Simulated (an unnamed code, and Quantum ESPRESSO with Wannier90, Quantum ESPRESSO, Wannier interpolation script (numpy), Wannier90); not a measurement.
# CaCd: Hall conductivities by two programs

Aim: run one cell of CaCd through two programs and see how far the Hall conductivities agree.

Method: PBE, plane waves, spinors with spin–orbit coupling; Wannier interpolation, in the unnamed code, and Quantum ESPRESSO with Wannier90.

## Step 1: The structure

The structure is cubic, space group Pm-3m (No. 221). The conventional cell has a = 3.809 Å, b = 3.809 Å, c = 3.809 Å, α = 90.00°, β = 90.00°, γ = 90.00°. Nearest to Ca lie 8 Cd at 3.30 Å. Nearest to Cd lie 8 Ca at 3.30 Å. Farther neighbours are not listed.

The cell is taken from the Materials Project. The cell comes from a database of computed structures and need not be a phase that has been made.

## Step 2: SCF on spinors, the unnamed code

Without spin–orbit coupling the spin Hall conductivity of a non-magnetic crystal vanishes, so the run uses two-component states. It also sets the energy scale for the windows of the Wannier step. A path through the zone is solved too, as a test for the model.

File input.yaml:

```yaml
crystal:
  lattice:
    - [3.80926031, 0.0, 0.0]
    - [0.0, 3.80926031, 0.0]
    - [0.0, 0.0, 3.80926031]
  atoms:
    - { symbol: Ca, position: [0.0, 0.0, 0.0] }
    - { symbol: Cd, position: [0.5, 0.5, 0.5] }
kpoints:
  mp_grid: { grid: [6, 6, 6] }
  band_path:
    path:
      - [0.0, 0.0, 0.0]
      - [0.0, 0.5, 0.0]
      - [0.5, 0.5, 0.0]
      - [0.0, 0.0, 0.0]
      - [0.5, 0.5, 0.5]
      - [0.0, 0.5, 0.0]
    npoints: 15
scf:
  occupations: { method: fermi_dirac, width: 0.05 }
  n_extra_bands: 24
  max_iter: 120
  lower_state_search: "off"
hamiltonian:
  xc: pbe
  pseudopotentials: { kind: paw_fr, paw: { folder: soft_1 } }
magnetization:
  noncollinear: true
  spin_orbit: true
output:
  write_bands: true
  eigenvalues: true
checkpoint:
  write: ck
```

On the command line:

```bash
$ dft run input.yaml --threads 4 --pin off --max-ram 9216MiB --backend cpu --events-out ev --progress --plain --runs-dir out
```

Numbers of over 12 decimals in the logs are rounded to 6 here.

The log of the run:

```text
scf.n_extra_bands = 24 over 30 filled bands (N_el = 30.0): the run solves 54 bands
Engine: dft, aarch64-unknown-linux-gnu
Pseudopotentials: kind: paw_fr
Pseudopotential: Ca, paw, valence charge 10, recommended cutoff 420 eV (normal), soft_1/Ca.paw
Pseudopotential: Cd, paw, valence charge 20, recommended cutoff 420 eV (normal), soft_1/Cd.paw
Functional definition: PBE
  parameter kappa = 0.804
[...]
k-point 0: bands = [... 26 lower, 3.2498, 3.2498, 11.0177, 11.0177, 11.0177, 11.0177, 13.5517, 13.5517, ... 20 higher]
  k-point 1: bands = [... 26 lower, 3.5746, 3.5746, 10.3263, 10.3263, 11.0757, 11.0757, 12.6745, 12.6745, ... 20 higher]
  k-point 2: bands = [... 26 lower, 4.5203, 4.5203, 8.3650, 8.3650, 11.2022, 11.2022, 12.0081, 12.0081, ... 20 higher]
  k-point 19: bands = [... 26 lower, 8.7924, 8.7924, 8.9869, 8.9869, 8.9869, 8.9869, 9.5262, 9.5262, ... 20 higher]
[key lines of the parts left out:]
SCF converged after 8 iterations
Magnetization: |M| = 0.0000 μB,  M = (+0.0000, +0.0000, +0.0000) μB
Free energy (F): -10074.819750 eV
Fermi energy:    9.479732 eV
```

Elapsed: 8.3 s, on 4 threads of Arm Neoverse V2, shared host; peak memory 0.53 GiB.

This step gave:

| Property | Result |
| --- | --- |
| Fermi energy | 9.480 eV |

The run, held to time reversal, converged; its Fermi energy lies at 9.48 eV on this program's zero.

## Step 3: Wannier functions

The dense sums are done on a tight-binding model made from this coarse mesh. The frozen window covers the Fermi energy, where the model has to be best; the outer window reaches high to give the trial orbitals states to project on.

Trial orbitals: Ca 4s, Ca 4p, Ca 3d, Cd 5s, Cd 5p and Cd 4d (36 spinor functions). The windows are counted from the Fermi energy of the run before: outer to 27.2 eV above it, frozen to 3.0 eV.

input.yaml, the sections that differ from step 2:

```yaml
kpoints:
  mp_grid: { grid: [6, 6, 6] }
checkpoint:
  read: ck
output:
  wannier:
    kmesh: [4, 4, 4]
    projections:
      - { species: Ca, l: s, shell: 4 }
      - { species: Ca, l: p, shell: 4 }
      - { species: Ca, l: d, shell: 3 }
      - { species: Cd, l: s, shell: 5 }
      - { species: Cd, l: p, shell: 5 }
      - { species: Cd, l: d, shell: 4 }
    seedname: w
    disentanglement: { window: [0.37, 36.7], frozen_window: [0.37, 12.48] }
# crystal, scf, hamiltonian, magnetization: as in step 2
```

The log of the run:

```text
Ca: the file doesn't list 3d, so it is added from the neutral free atom; the dataset's partial waves leave at most 6.5e-3 of an orbital's norm unspanned inside its sphere
Ca: the file doesn't list 4p, so it is added from the neutral free atom; the dataset's partial waves leave at most 2.8e-3 of an orbital's norm unspanned inside its sphere
[...]
k-point 0: bands = [... 26 lower, 3.2499, 3.2499, 11.0176, 11.0176, 11.0176, 11.0176, 13.5517, 13.5517, ... 20 higher]
  k-point 1: bands = [... 26 lower, 3.5746, 3.5746, 10.3263, 10.3263, 11.0756, 11.0756, 12.6744, 12.6744, ... 20 higher]
  k-point 2: bands = [... 26 lower, 4.5203, 4.5203, 8.3650, 8.3650, 11.2022, 11.2022, 12.0080, 12.0080, ... 20 higher]
  k-point 19: bands = [... 26 lower, 8.7924, 8.7924, 8.9869, 8.9869, 8.9869, 8.9869, 9.5263, 9.5263, ... 20 higher]
[key lines of the parts left out:]
SCF converged after 2 iterations
Magnetization: |M| = 0.0000 μB,  M = (+0.0000, +0.0000, +0.0000) μB
Free energy (F): -10074.819750 eV
Fermi energy:    9.479729 eV
```

Run time: 16 s. Hardware: 4 threads; peak memory 0.75 GiB.

The run warns that some states missed the solver's threshold; the test on the path below shows whether that reached the model.

The run wrote the overlaps, projections and energies for the next step.

## Step 4: Berry-phase sums

The spin Berry curvature peaks sharply where spin–orbit coupling splits states near the Fermi energy, so the sum is repeated on finer meshes, and a temperature smooths the occupation step.

A script picks the subspace from the projections, lowers the spread by a short descent, and takes spin and orbital operators from the orthonormalised projections. Pairs of states closer than 0.02 eV are damped in the spin and orbital sums (the key broadening serves the optics alone). Meshes are rounded to multiples of the Wannier mesh, and the results are averaged over the point group, which imposes its zeros and equalities. The tops of the windows are set anew from the energies on the Wannier mesh. The key l_leaves_out drops the listed p shells from the orbital operator. 

File berry.in:

```
seed = w
model = projections
fermi_energy = 9.47973
temperature = 100
threads = 4
electrons = 14
meshes = 24 24 24  56 56 56  84 84 84
reduce_mesh = true
outer_window = 0.37 35.73
frozen_window = 0.37 12.48
subspace_iterations = 15
spread_steps = 150
start = atomic
l_leaves_out = 2 5  # p shells of the metals
broadening = 0.05
bands_file = bands.tsv
path = 0 0 0  0 0.5 0  0.5 0.5 0  0 0 0  0.5 0.5 0.5  0 0.5 0
check_window = 1.5
```

On the command line:

```bash
$ python berry.py berry.in
```

The log of the run:

```text
Wannier interpolation of Berry-phase quantities

 bands 88, functions 36, k-points 64 (4 4 4), neighbours 6
 states in the outer window: 60 to 70; frozen: 16 to 22
 subspace: Omega_I = 35.8718 A^2 after 15 iterations; least singular value of the projections 1.14e-01; spread descent 30 steps; share on the trial orbitals 0.9899
 total spread 59.1140 A^2
   n      centre (A)                     spread (A^2)
   1    0.0000    0.0000    0.0000     2.2188
   2    0.0000    0.0000    0.0000     2.2188
   3    0.0000    0.0000    0.0000     2.8798
   4    0.0000    0.0000    0.0000     2.8798
   5    0.0000    0.0000    0.0000     2.8798
   6    0.0000    0.0000    0.0000     2.8798
[...]
sums are averaged over 96 operations of the point group (48 with time reversal)
 Fermi level of the model for 14 electrons at 100 K: 9.4563 eV (-23 meV from the typed one)

 bands on the path within 1.5 eV of the Fermi level: miss against the run's own, r.m.s. 26.6 meV, largest 78 meV (446 levels)
 model ready after 8 s

 anomalous Hall conductivity at the Fermi level (S/cm)
   mesh            T = 0: yz          zx          xy    |  T: yz          zx          xy       seconds   points summed
   24   24   24          0.0         0.0         0.0  |         0.0         0.0         0.0       8.5     13824
   56   56   56          0.0         0.0         0.0  |         0.0         0.0         0.0       4.9      7680
   84   84   84          0.0         0.0         0.0  |         0.0         0.0         0.0      11.1     18304
 mesh 24 24 24: spin Hall z:xy x:yz y:zx     110.2     110.2     110.2; orbital     927.2     927.2     927.2; Nernst   0.000   0.000   0.000
 mesh 56 56 56: spin Hall z:xy x:yz y:zx     124.7     124.7     124.7; orbital     918.5     918.5     918.5; Nernst   0.000   0.000   0.000
 mesh 84 84 84: spin Hall z:xy x:yz y:zx     116.8     116.8     116.8; orbital     924.1     924.1     924.1; Nernst   0.000   0.000   0.000
 largest part removed by the averaging on the shifted mesh 24 24 24 (noise of model and mesh): ahc 0, shc 10, ohc 86

 at the Fermi level, T = 100 K: states below 14.001, density of states 1.288 /eV a cell
[...]
plasma energies xx yy zz (eV):    6.047    6.047    6.047
[...]
spin Hall conductivity ((hbar/e) S/cm); rows current, columns field
   x         0.0        0.0        0.0
             0.0        0.0      116.8
             0.0     -116.8        0.0
   y         0.0        0.0     -116.8
             0.0        0.0        0.0
           116.8        0.0        0.0
   z         0.0      116.8        0.0
          -116.8        0.0        0.0
             0.0        0.0        0.0
 orbital (atom-centred) Hall conductivity ((hbar/e) S/cm); rows current, columns field
   x         0.0        0.0        0.0
             0.0        0.0      924.1
             0.0     -924.1        0.0
   y         0.0        0.0     -924.1
             0.0        0.0        0.0
           924.1        0.0        0.0
   z         0.0      924.1        0.0
          -924.1        0.0        0.0
             0.0        0.0        0.0
[...]
done after 32 s
```

Run time: 33 s. Hardware: 4 threads; peak memory 0.34 GiB; 1.9 min of CPU time.

Counting electrons on the dense mesh moves the Fermi energy by -23 meV from the typed one; the mesh and smearing of the self-consistent run and the miss of the model all enter. All sums of the script use the moved value.

The model follows the run's bands within 1.5 eV of the Fermi energy to 27 meV r.m.s. and 78 meV at worst, inside the 50 and 400 meV that were set as limits.

On the meshes from coarse to fine the spin Hall component z:xy at 100 K reads 110, 125 and 117 (hbar/e) S/cm. The last step changes it by about 7 %.

T = 100 K, mesh [84, 84, 84]. The spin Hall conductivity, z:xy = x:yz = y:zx by shift of the Fermi energy, zero at the neutral filling:

| shift of the Fermi energy (eV) | spin Hall conductivity, z:xy = x:yz = y:zx ((hbar/e) S/cm) |
| --- | --- |
| -1.50 | 11.2 |
| -1.40 | 12.1 |
| -1.35 | 12.6 |
| -1.25 | 13.9 |
| -1.20 | 14.7 |
| -1.10 | 16.7 |
| -1.00 | 19.5 |
| -0.95 | 21.6 |
| -0.85 | 27.5 |
| -0.75 | 38.3 |
| -0.70 | 44.7 |
| -0.60 | 37.1 |
| -0.55 | 50.2 |
| -0.45 | -170 |
| -0.35 | -213 |
| -0.30 | -58.6 |
| -0.20 | 77.5 |
| -0.10 | 109 |
| -0.05 | 115 |
| 0.00 | 117 |
| 0.05 | 118 |
| 0.10 | 119 |
| 0.20 | 116 |
| 0.30 | 114 |
| 0.35 | 112 |
| 0.45 | 108 |
| 0.55 | 102 |
| 0.60 | 92.7 |
| 0.70 | 78.3 |
| 0.75 | 49.3 |
| 0.85 | 19.2 |
| 0.95 | -7.6 |
| 1.00 | -16.7 |
| 1.10 | -34.9 |
| 1.20 | -45.7 |
| 1.25 | -51 |
| 1.35 | -59 |
| 1.40 | -58.9 |
| 1.50 | -49.1 |

## Step 5: Self-consistent run, Quantum ESPRESSO

The second program starts from the same cell.

File scf.in:

```
&control
  calculation = 'scf', prefix = 'w', outdir = './tmp', pseudo_dir = './pseudo'
/
&system
  ibrav = 0, nat = 2, ntyp = 2
  ecutwfc = 87
  occupations = 'smearing', smearing = 'fd', degauss = 0.003675
  nbnd = 55
  noncolin = .true., lspinorb = .true.
/
&electrons
  conv_thr = 1e-09, mixing_beta = 0.4, mixing_mode = 'plain', electron_maxstep = 100
/
CELL_PARAMETERS angstrom
 3.80926031 0.00000000 0.00000000
 0.00000000 3.80926031 0.00000000
 0.00000000 0.00000000 3.80926031
ATOMIC_SPECIES
 Ca 1.0 Ca.upf
 Cd 1.0 Cd.upf
ATOMIC_POSITIONS crystal
 Ca 0.00000000 0.00000000 0.00000000
 Cd 0.50000000 0.50000000 0.50000000
K_POINTS automatic
 6 6 6 0 0 0
```

On the command line:

```bash
$ OMP_NUM_THREADS=1 mpirun -n 4 pw.x -nk 4 -in scf.in > scf.out
```

The log of the run:

```text
[excerpt: banner, timings and solver notes left out]
Program PWSCF v.7.5 starts
     bravais-lattice index     =            0
     lattice parameter (alat)  =       7.1985  a.u.
     unit-cell volume          =     373.0084 (a.u.)^3
     number of atoms/cell      =            2
     number of atomic types    =            2
     number of electrons       =        30.00
     number of Kohn-Sham states=           55
[...]
Called by electrons:
     Called by c_bands:
     Called by *egterg:
     Called by h_psi:
     General routines
     Parallel routines
=------------------------------------------------------------------------------=
   JOB DONE.
=------------------------------------------------------------------------------=
=------------------------------------------------------------------------------=
   JOB DONE.
=------------------------------------------------------------------------------=
[key lines of the parts left out:]
!    total energy              =    -428.08016466 Ry
the Fermi energy is     9.5813 ev
convergence has been achieved in  10 iterations
```

Read from the output:

| Quantity | Value |
| --- | --- |
| Fermi energy | 9.581 eV |

The run, held to time reversal, converged; its Fermi energy lies at 9.58 eV on this program's zero.

## Step 6: States on the Wannier mesh

This interface needs every point of a uniform mesh, without symmetry, and many empty states for the outer window.

File nscf.in:

```
&control
  calculation = 'nscf', prefix = 'w', outdir = './tmp', pseudo_dir = './pseudo', verbosity = 'low'
/
&system
  ibrav = 0, nat = 2, ntyp = 2
  ecutwfc = 87
  occupations = 'smearing', smearing = 'fd', degauss = 0.003675
  nbnd = 90
  noncolin = .true., lspinorb = .true.
  nosym = .true., noinv = .true.
/
&electrons
  conv_thr = 1e-09, mixing_beta = 0.4, mixing_mode = 'plain', electron_maxstep = 100, diago_full_acc = .true.
/
CELL_PARAMETERS angstrom
 3.80926031 0.00000000 0.00000000
 0.00000000 3.80926031 0.00000000
 0.00000000 0.00000000 3.80926031
ATOMIC_SPECIES
 Ca 1.0 Ca.upf
 Cd 1.0 Cd.upf
ATOMIC_POSITIONS crystal
 Ca 0.00000000 0.00000000 0.00000000
 Cd 0.50000000 0.50000000 0.50000000
K_POINTS crystal
64
 0.0000000000 0.0000000000 0.0000000000 0.01562500
 0.0000000000 0.0000000000 0.2500000000 0.01562500
 0.0000000000 0.0000000000 0.5000000000 0.01562500
 ... (the rest of the uniform mesh)
```

On the command line:

```bash
$ OMP_NUM_THREADS=1 mpirun -n 4 pw.x -nk 4 -in nscf.in > nscf.out
```

The log of the run:

```text
[excerpt: banner, timings and solver notes left out]
[banner, memory and clock lines left out]
     bravais-lattice index     =            0
     lattice parameter (alat)  =       7.1985  a.u.
     unit-cell volume          =     373.0084 (a.u.)^3
     number of atoms/cell      =            2
     number of atomic types    =            2
     number of electrons       =        30.00
     number of Kohn-Sham states=           90
     kinetic-energy cutoff     =      87.0000  Ry
     charge density cutoff     =     348.0000  Ry
[...]
24.9114  24.9114  26.4966  26.4966  27.9540  27.9540  28.0176  28.0176
    28.6247  28.6247  28.7017  28.7017  29.7569  29.7569  32.2014  32.2014
    33.8274  33.8274  33.8583  33.8583  36.3535  36.3535  36.4097  36.4097
    38.1988  38.1988  38.3653  38.3653  38.4953  38.4953  39.0886  39.0886
    39.0917  39.0917
     the Fermi energy is     9.9120 ev
     (compare with:     9.5813 eV, computed in scf)
     XML data file, pseudopotentials, collected wavefunctions
```

## Step 7: The interface to Wannier90

Overlaps between neighbouring points give spreads and the position operator; the spin matrices serve the spin current.

File pw2wan.in:

```
&inputpp
  outdir = './tmp', prefix = 'w', seedname = 'w'
  write_mmn = .true., write_amn = .true., write_spn = .true., spn_formatted = .true.
/
```

On the command line:

```bash
$ OMP_NUM_THREADS=1 mpirun -n 4 pw2wannier90.x -in pw2wan.in > pw2wannier90.out
```

The log of the run:

```text
[excerpt: banner, timings and solver notes left out]
[banner, memory and clock lines left out]
     Reading nscf_save data
     ./tmp/w.save/
     IMPORTANT: XC functional enforced from input :
     Exchange-correlation= PBE
                           (   1   4   3   4   0   0   0)
     Any further DFT definition will be discarded
     Please, verify this is what you really want
     Reading collected, re-writing distributed wavefunctions
      Spin CASE ( non-collinear )
  Wannier mode is: standalone
  -----------------
  *** Reading nnkp
  -----------------
[...]
0.000000    0.000000    0.000000  1  1  1    1.000000
[... cut ...]
  *** Compute  A projections
  Number of local k points =       64
  AMN calculated
  ---------------
  *** Compute  M
  ---------------
  Number of local k points =       64
  MMN calculated
  ------------------
  *** Compute  Spin
  ------------------
  Number of local k points =       64
  SPIN calculated
  *** Orbital terms are not computed
  *** SHC terms are not computed
  ----------------
  *** Write bands
  ----------------
  *** Plot info is not printed
  *** Parity info is not printed
  ------------
  *** Stop pp
  ------------
     Internal routines:
     Internal routines:
```

## Step 8: Wannier90

The subspace is chosen for smoothness across the zone with the frozen states kept; with no localisation steps the functions are the projections of the trial orbitals on that subspace.

File w.win:

```
num_wann = 36
num_bands = 74
exclude_bands = 1-16
dis_win_max = 37.52
dis_froz_max = 12.58
dis_num_iter = 40
dis_conv_tol = 1e-7
dis_mix_ratio = 0.8
num_iter = 0
conv_tol = 1e-6
conv_window = 4
num_print_cycles = 50
guiding_centres = true
spinors = true
spn_formatted = true
write_u_matrices = true
begin projections
f=0.000000,0.000000,0.000000:s;p;d
f=0.500000,0.500000,0.500000:s;p;d
end projections
begin unit_cell_cart
ang
 3.80926031 0.00000000 0.00000000
 0.00000000 3.80926031 0.00000000
 0.00000000 0.00000000 3.80926031
end unit_cell_cart
begin atoms_frac
Ca 0.00000000 0.00000000 0.00000000
Cd 0.50000000 0.50000000 0.50000000
end atoms_frac
mp_grid = 4 4 4
begin kpoints
 0.0000000000 0.0000000000 0.0000000000
 0.0000000000 0.0000000000 0.2500000000
 0.0000000000 0.0000000000 0.5000000000
 ... (the rest of the uniform mesh)
end kpoints
```

On the command line:

```bash
$ OMP_NUM_THREADS=1 mpirun -n 4 wannier90.x w > wannier90.out
```

The log of the run:

```text
[excerpt: banners, tables of k-points and intermediate centres left out]
                                    SYSTEM
                                    ------
                              Lattice Vectors (Ang)
                    a_1     3.809260   0.000000   0.000000
                    a_2     0.000000   3.809260   0.000000
                    a_3     0.000000   0.000000   3.809260
                   Unit Cell Volume:      55.27414  (Ang^3)
                        Reciprocal-Space Vectors (Ang^-1)
                    b_1     1.649450   0.000000   0.000000
[...]
 All done: wannier90 exiting
```

Wannier90's subspace iteration was stopped at its cap, which is common practice; the check of the interpolation is the first test of the model.

Read from the output:

| Item | Value |
| --- | --- |
| gauge-invariant spread | 35.13 Å² |
| diagonal spread | 6.32e-5 Å² |
| off-diagonal spread | 25.86 Å² |
| total spread | 60.99 Å² |

Interpolated by postw90 (geninterp) along a path through the zone, the model misses the run's bands near the Fermi energy by 29 meV r.m.s. (85 meV at most).

(Part 1 of 2 ends here.)

[Logs and program files are shortened in this print: banners, set-up blocks, solver, clock and traceback lines can be left out without a mark of their own.]

[Logs are printed without paths, hosts, clocks, repeated set-up lines and the standing remarks that a program may print on its own settings, such as how far it seeks lower states.]

[Hosts, paths, dates, database ids (printed as entryN), source tags and the programs' standing remarks are cut or masked in the printed files.]

[Where a cell is said to come from a database of computed structures, the database is the Materials Project.]

[Lattice constants of own cells that a recipe calls measured were typed without a cited source.]
